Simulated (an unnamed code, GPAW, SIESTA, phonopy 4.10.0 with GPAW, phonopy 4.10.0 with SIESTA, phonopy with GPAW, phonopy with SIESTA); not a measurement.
## AlN (F-43m): zone-centre modes from displaced atoms

Is this structure of AlN (F-43m) stable at the zone centre, and do the programs agree?

Method: DFT LDA, scalar-relativistic, plane waves, GPAW PAW setups (first level), in GPAW 26.7.0.

This is a report of a sequence of runs, with most program output left out.

## 1. The starting structure

The structure is cubic, space group F-43m (No. 216). The conventional cell has a = 4.368 Å, b = 4.368 Å, c = 4.368 Å, α = 90.00°, β = 90.00°, γ = 90.00°. Nearest to Al lie 4 N at 1.89 Å. N has 4 Al at 1.89 Å nearest. Farther neighbours and most contacts between anions are not listed.

## 2. A probe with smearing

A cheap run with smearing and empty bands tells whether the crystal has a gap, which sets the smearing width and the k meshes later on.

This step: DFT LDA, scalar-relativistic, plane waves, PAW (unnamed code).

The input, input.yaml:

```yaml
crystal:
  lattice:
    - [0.0, 2.1839935596, 2.1839935596]
    - [2.1839935596, 0.0, 2.1839935596]
    - [2.1839935596, 2.1839935596, 0.0]
  atoms:
    - { symbol: Al, position: [0.0, 0.0, 0.0] }
    - { symbol: "N", position: [0.75, 0.75, 0.75] }
kpoints:
  mp_grid: { grid: [8, 8, 8] }
hamiltonian:
  xc: lda
scf:
  occupations: { method: gaussian, width: 0.1 }
output:
  forces: true
  stress: true
  eigenvalues: true
```

On the command line:

```bash
$ dft run input.yaml --threads 4 --pin off --max-ram 9216MiB --backend cpu --events-out ev --progress --plain --runs-dir out
```

The job ended after 1.2 s (4 threads of Intel Xeon 6975P-C (Granite Rapids), shared host; peak memory 0.32 GiB).

Worked out from the results:

| Property | Result |
| --- | --- |
| pressure | -3.604 GPa |
| gap on the k-mesh | 3.244 eV |
| volume per atom | 10.42 Å³ |

A gap of 3.2 eV opens on this mesh, so the crystal is taken as an insulator; the start stands at -3.6 GPa.

## 3. Relaxing the cell, GPAW LDA

A level has its own equilibrium cell, which is sought here; levels that aren't relaxed below take the first one's cell. Plane waves don't move with the atoms and converge with the cutoff; the PAW setups add fixed atomic parts.

This step: DFT LDA, scalar-relativistic, plane waves, GPAW PAW setups (GPAW 26.7.0).

The input, relax.py:

```python
import os
import numpy as np
from ase.io import read, write
from gpaw import GPAW, PW, FermiDirac
from ase.constraints import FixSymmetry
from ase.optimize import BFGS
from ase.filters import FrechetCellFilter

def calculator(label):
    return GPAW(mode=PW(850), xc='LDA', kpts={'size': (8, 8, 8), 'gamma': True}, occupations=FermiDirac(0.01),
                convergence={'forces': 1e-4, 'density': 1e-7}, maxiter=200, txt=label + '.txt')

atoms = read('POSCAR')
atoms.set_constraint(FixSymmetry(atoms, symprec=1e-3))
atoms.calc = calculator('relax')
opt = BFGS(FrechetCellFilter(atoms), trajectory='relax.traj')
if not opt.run(fmax=0.002, steps=80):
    raise RuntimeError('relaxation not converged')
print('cell', atoms.cell.cellpar().round(4), 'volume per atom', round(atoms.get_volume() / len(atoms), 4))
```

The input, POSCAR:

```
Al N 
 1.0000000000000000
     0.0000000000000000    2.1839935596000002    2.1839935596000002
     2.1839935596000002    0.0000000000000000    2.1839935596000002
     2.1839935596000002    2.1839935596000002    0.0000000000000000
 Al  N  
   1   1
Direct
  0.0000000000000000  0.0000000000000000 -0.0000000000000000
  0.7500000000000000  0.7500000000000000  0.7500000000000000
```

On the command line:

```bash
$ mpirun -n 4 gpaw python relax.py
```

Relaxation path:

```csv
step,energy less that of the first step (eV),volume (Å³)
1,0.0000,20.83
2,-0.0008,20.76
3,-0.0013,20.58
```

```csv
"conventional cell, symmetrised",before,after,change
a (Å),4.368,4.350,-0.4 %
b (Å),4.368,4.350,-0.4 %
c (Å),4.368,4.350,-0.4 %
volume (Å³/atom),10.42,10.29,-1.2 %
```

The relaxed structure:

```xyz
2
Lattice="0.0000 2.1752 2.1752 2.1752 0.0000 2.1752 2.1752 2.1752 0.0000" Properties=species:S:1:pos:R:3 pbc="T T T"
Al    0.0000    0.0000    0.0000
N     3.2628    3.2628    3.2628
```

Numbers from this step:

| Property | Result |
| --- | --- |
| volume per atom | 10.29 Å³ |

The cutoff is raised for this step, since the stress converges more slowly than the forces and a low one would shrink the cell.

## 4. Displaced cells, GPAW LDA (own cell)

At the zone centre all cells move alike, so single atoms of the unit cell are moved, by 0.02 Å along the few directions that symmetry leaves unlike.

The input, forces.py:

```python
import os
import numpy as np
from ase.io import read, write
from gpaw import GPAW, PW, FermiDirac
from glob import glob
from ase.parallel import parprint, world

def calculator(label):
    return GPAW(mode=PW(600), xc='LDA', kpts={'size': (8, 8, 8), 'gamma': True}, occupations=FermiDirac(0.01),
                convergence={'forces': 1e-4, 'density': 1e-7}, maxiter=200, txt=label + '.txt')

forces = []
for name in sorted(glob('POSCAR-*')):
    atoms = read(name, format='vasp')
    atoms.calc = calculator(name.replace('POSCAR', 'disp'))
    forces.append(atoms.get_forces())
    parprint(name, 'energy', round(atoms.get_potential_energy(), 6), 'eV  largest force', round(float(abs(forces[-1]).max()), 5), 'eV/A', flush=True)
if world.rank == 0:
    np.save('forces.npy', np.array(forces))
```

The input, POSCAR:

```
Al N 
 1.0000000000000000
     0.0000000000000000    2.1751774999999989    2.1751774999999998
     2.1751774999999993    0.0000000000000000    2.1751774999999993
     2.1751774999999993    2.1751774999999989    0.0000000000000000
 Al  N  
   1   1
Direct
  0.0000000000000000  0.0000000000000000  0.0000000000000000
  0.7500000000000001  0.7500000000000000  0.7500000000000000
```

The input, displace.py:

```python
import phonopy
from phonopy.interface.calculator import read_crystal_structure, write_supercells_with_displacements

cell, info = read_crystal_structure('POSCAR', interface_mode='vasp')
ph = phonopy.Phonopy(cell, supercell_matrix=[1, 1, 1], primitive_matrix='P')
ph.generate_displacements(distance=0.02)
write_supercells_with_displacements('vasp', ph.supercell, ph.supercells_with_displacements)
ph.save('phonopy_disp.yaml')
print(len(ph.supercells_with_displacements), 'displaced supercells of', len(ph.supercell), 'atoms')
```

On the command line:

```bash
$ python displace.py
$ mpirun -n 4 gpaw python forces.py
```

Numbers from this step:

```
net force left over, by displaced cell : 0, 2.00e-5 eV/Å
```

The largest force component is 0.21 eV/Å. The forces are taken at 600 eV, well under the cutoff of the relaxation, so they carry a larger basis error.

## 5. From forces to phonons, GPAW LDA (own cell)

Forces over shifts give the constants, symmetry fills in the rest, and the drift of the forces is removed so that the acoustic modes vanish at Γ.

The input, phonons.py:

```python
import numpy as np
import phonopy

ph = phonopy.load('phonopy_disp.yaml', produce_fc=False, is_nac=False)
f = np.load('forces.npy')
ph.forces = f - f.mean(axis=1, keepdims=True)
ph.produce_force_constants()
ph.symmetrize_force_constants()
ph.run_qpoints([[0, 0, 0]])
print('THz', np.round(ph.qpoints.frequencies[0], 3))
ph.set_irreps([0, 0, 0], degeneracy_tolerance=0.05)
ph.show_irreps()
```

On the command line:

```bash
$ python phonons.py
```

Numbers from this step:

- highest optical zone-centre mode (no LO-TO term): 669 cm⁻¹
- lowest optical zone-centre mode: 669 cm⁻¹

No LO-TO term; unit eigenvectors of the mass-weighted matrix. The modes at Γ (shares of kinetic energy by element, %):

```csv
mode,frequency (cm⁻¹),symmetry,Al %,N %
1,0.0,T2,66,34
2,0.0,T2,66,34
3,0.0,T2,66,34
4,669.0,T2,34,66
5,669.0,T2,34,66
6,669.0,T2,34,66
```

Displacements in mode 4 (669.0 cm⁻¹), the largest set to 1:
```
Al1  0.00  0.02 -0.52
N2   0.00 -0.04  1.00
```

The lowest optical mode at Γ lies at 669 cm⁻¹.

## 6. Relaxing the cell, SIESTA LDA DZP

A level has its own equilibrium cell, which is sought here; levels that aren't relaxed below take the first one's cell. Strictly confined atomic orbitals (DZP) keep the basis small; forces then carry an error of the basis and a ripple from the real-space grid.

This step: DFT LDA, numerical atomic orbitals (DZP), PseudoDojo norm-conserving pseudopotentials converted to PSML (SIESTA 5.4.2).

The input, relax.py:

```python
import os
import numpy as np
from ase.io import read, write
from ase.units import Rydberg
from ase.calculators.siesta import Siesta
from ase.calculators.siesta.parameters import Species
from ase.constraints import FixSymmetry
from ase.optimize import BFGS
from ase.filters import FrechetCellFilter

def calculator(label):
    return Siesta(label='siesta', directory=label, command='mpirun -n 4 siesta < PREFIX.fdf > PREFIX.out', xc='PW92', basis_set='DZP',
                  energy_shift=0.005 * Rydberg, mesh_cutoff=800 * Rydberg, spin='non-polarized', pseudo_path=os.path.abspath('pseudo'), symlink_pseudos=True,
                  species=[Species(symbol=e, basis_set='DZP', pseudopotential=e + '.psml') for e in ['Al', 'N']],
                  fdf_arguments={'kgrid.MonkhorstPack': ['8 0 0 0.0', '0 8 0 0.0', '0 0 8 0.0'], 'SCF.DM.Tolerance': 1e-6, 'MaxSCFIterations': 200, 'SCF.MustConverge': True,
                                 'ElectronicTemperature': '0.01 eV', 'SCF.Mixer.Weight': 0.2, 'SCF.Mixer.History': 8, 'Diag.ParallelOverK': True,
                                 'Grid.CellSampling': ['0.5 0.5 0.0', '0.5 0.0 0.5', '0.0 0.5 0.5']})

atoms = read('POSCAR')
atoms.set_constraint(FixSymmetry(atoms, symprec=1e-3))
atoms.calc = calculator('relax')
opt = BFGS(FrechetCellFilter(atoms), trajectory='relax.traj')
if not opt.run(fmax=0.002, steps=80):
    raise RuntimeError('relaxation not converged')
print('cell', atoms.cell.cellpar().round(4), 'volume per atom', round(atoms.get_volume() / len(atoms), 4))
```

POSCAR is that of step 4.

On the command line:

```bash
$ python relax.py
```

Hardly anything moved in the relaxation; the energy changed by under 0.2 meV an atom.

Worked out from the results:

```
volume per atom : 10.27 Å³
```

Its volume is 0.2 % below that of the first level.

## 7. Displaced cells, SIESTA LDA DZP (own cell)

The input, forces.py:

```python
import os
import numpy as np
from ase.io import read, write
from ase.units import Rydberg
from ase.calculators.siesta import Siesta
from ase.calculators.siesta.parameters import Species
from glob import glob

def calculator(label):
    return Siesta(label='siesta', directory=label, command='mpirun -n 4 siesta < PREFIX.fdf > PREFIX.out', xc='PW92', basis_set='DZP',
                  energy_shift=0.005 * Rydberg, mesh_cutoff=800 * Rydberg, spin='non-polarized', pseudo_path=os.path.abspath('pseudo'), symlink_pseudos=True,
                  species=[Species(symbol=e, basis_set='DZP', pseudopotential=e + '.psml') for e in ['Al', 'N']],
                  fdf_arguments={'kgrid.MonkhorstPack': ['8 0 0 0.0', '0 8 0 0.0', '0 0 8 0.0'], 'SCF.DM.Tolerance': 1e-6, 'MaxSCFIterations': 200, 'SCF.MustConverge': True,
                                 'ElectronicTemperature': '0.01 eV', 'SCF.Mixer.Weight': 0.2, 'SCF.Mixer.History': 8, 'Diag.ParallelOverK': True,
                                 'Grid.CellSampling': ['0.5 0.5 0.0', '0.5 0.0 0.5', '0.0 0.5 0.5']})

forces = []
for name in sorted(glob('POSCAR-*')):
    atoms = read(name, format='vasp')
    atoms.calc = calculator(name.replace('POSCAR', 'disp'))
    forces.append(atoms.get_forces())
    print(name, 'energy', round(atoms.get_potential_energy(), 6), 'eV  largest force', round(float(abs(forces[-1]).max()), 5), 'eV/A', flush=True)
np.save('forces.npy', np.array(forces))
```

The input, POSCAR:

```
Al N 
 1.0000000000000000
     0.0000000000000000    2.1735588000000003    2.1735587999999999
     2.1735587999999999    0.0000000000000000    2.1735587999999995
     2.1735587999999999    2.1735588000000003    0.0000000000000000
 Al  N  
   1   1
Direct
  0.0000000000000000  0.0000000000000000 -0.0000000000000000
  0.7500000000000001  0.7500000000000000  0.7499999999999999
```

displace.py is that of step 4.

On the command line:

```bash
$ python displace.py
$ python forces.py
```

Worked out from the results:

- net force left over, by displaced cell: 4.00e-5, 1.20e-4 eV/Å

The largest force component is 0.21 eV/Å.

## 8. Force constants by phonopy, SIESTA LDA DZP (own cell)

phonons.py is that of step 5.

On the command line:

```bash
$ python phonons.py
```

Worked out from the results:

* highest optical zone-centre mode (no LO-TO term): 668.1 cm⁻¹
* lowest optical zone-centre mode: 668.1 cm⁻¹

No LO-TO term; unit eigenvectors of the mass-weighted matrix. The modes at Γ (shares of kinetic energy by element, %):

```csv
mode,frequency (cm⁻¹),symmetry,Al %,N %
1,0.0,T2,66,34
2,0.0,T2,66,34
3,0.0,T2,66,34
4,668.1,T2,34,66
5,668.1,T2,34,66
6,668.1,T2,34,66
```

The highest optical mode goes from 669.0 cm⁻¹ in the first level to 668.1 cm⁻¹, in a cell 0.2 % smaller.

## 9. Side by side: GPAW LDA 600 (own cell) and SIESTA LDA DZP (own cell)

Modes are matched by rank at each shared wavevector, so modes of unlike symmetry can be paired where their order differs.

Numbers from this step:

```
root-mean-square difference : 0.88 cm⁻¹
largest difference          : 0.88 cm⁻¹
```

Mode numbers are those of the first run; the acoustic modes at Γ are left out. Frequencies side by side, by row:

```csv
q (reciprocal lattice),mode,GPAW LDA 600 (own cell) (cm⁻¹),SIESTA LDA DZP (own cell) (cm⁻¹)
0 0 0,4,669,668.1
0 0 0,5,669,668.1
0 0 0,6,669,668.1
```

The largest difference on the solved modes is 0.88 cm⁻¹, 0.13 % of the first level's highest frequency.

## 10. The ladder

Results are set side by side.

Optical modes at the zone centre, no LO-TO term. Levels:

```csv
level,volume (Å³/atom),highest (cm⁻¹),median (cm⁻¹),lowest optical (cm⁻¹),imaginary modes
GPAW LDA 600 (own cell),10.29,669,669,669,0
SIESTA LDA DZP (own cell),10.27,668.1,668.1,668.1,0
```

The highest mode spans 668.1 to 669.0 cm⁻¹ over the rows.

## 11. Summary of results

| Quantity | Value |
| --- | --- |
| space group after relaxation | F-43m |
| highest and lowest optical mode, GPAW LDA 600 (own cell) | 669 and 669 cm⁻¹ |
| highest and lowest optical mode, SIESTA LDA DZP (own cell) | 668 and 668 cm⁻¹ |
| highest optical zone-centre mode (no LO-TO term) (first level) | 669 cm⁻¹ |

What this shows: With GPAW LDA the optical modes of AlN at the zone centre lie at 669 cm⁻¹, so it is stable at Γ. Without the LO-TO term the highest polar mode is the transverse one. Each in its own relaxed cell, SIESTA LDA DZP misses GPAW LDA 600 by 0.13 % of its highest frequency (root mean square). Where modes are paired by rank, a crossing of modes can hide larger changes than these shares show. No row of the table has an imaginary mode at the zone centre; other wavevectors were not solved. No LO-TO term was added to the displaced-cell results, so polar modes near Γ lack their splitting. These are harmonic frequencies at zero temperature: anharmonic shifts and linewidths and thermal expansion are left out. The structure comes from a database and need not be the phase that is stable at ambient conditions.

[Host names and launcher messages were left out of these logs when they were recorded.]

[Logs are printed without paths, hosts, clocks, repeated set-up lines and the standing remarks that a program may print on its own settings, such as how far it seeks lower states.]

[Hosts, paths, dates, database ids (printed as entryN), source tags and the programs' standing remarks are cut or masked in the printed files.]
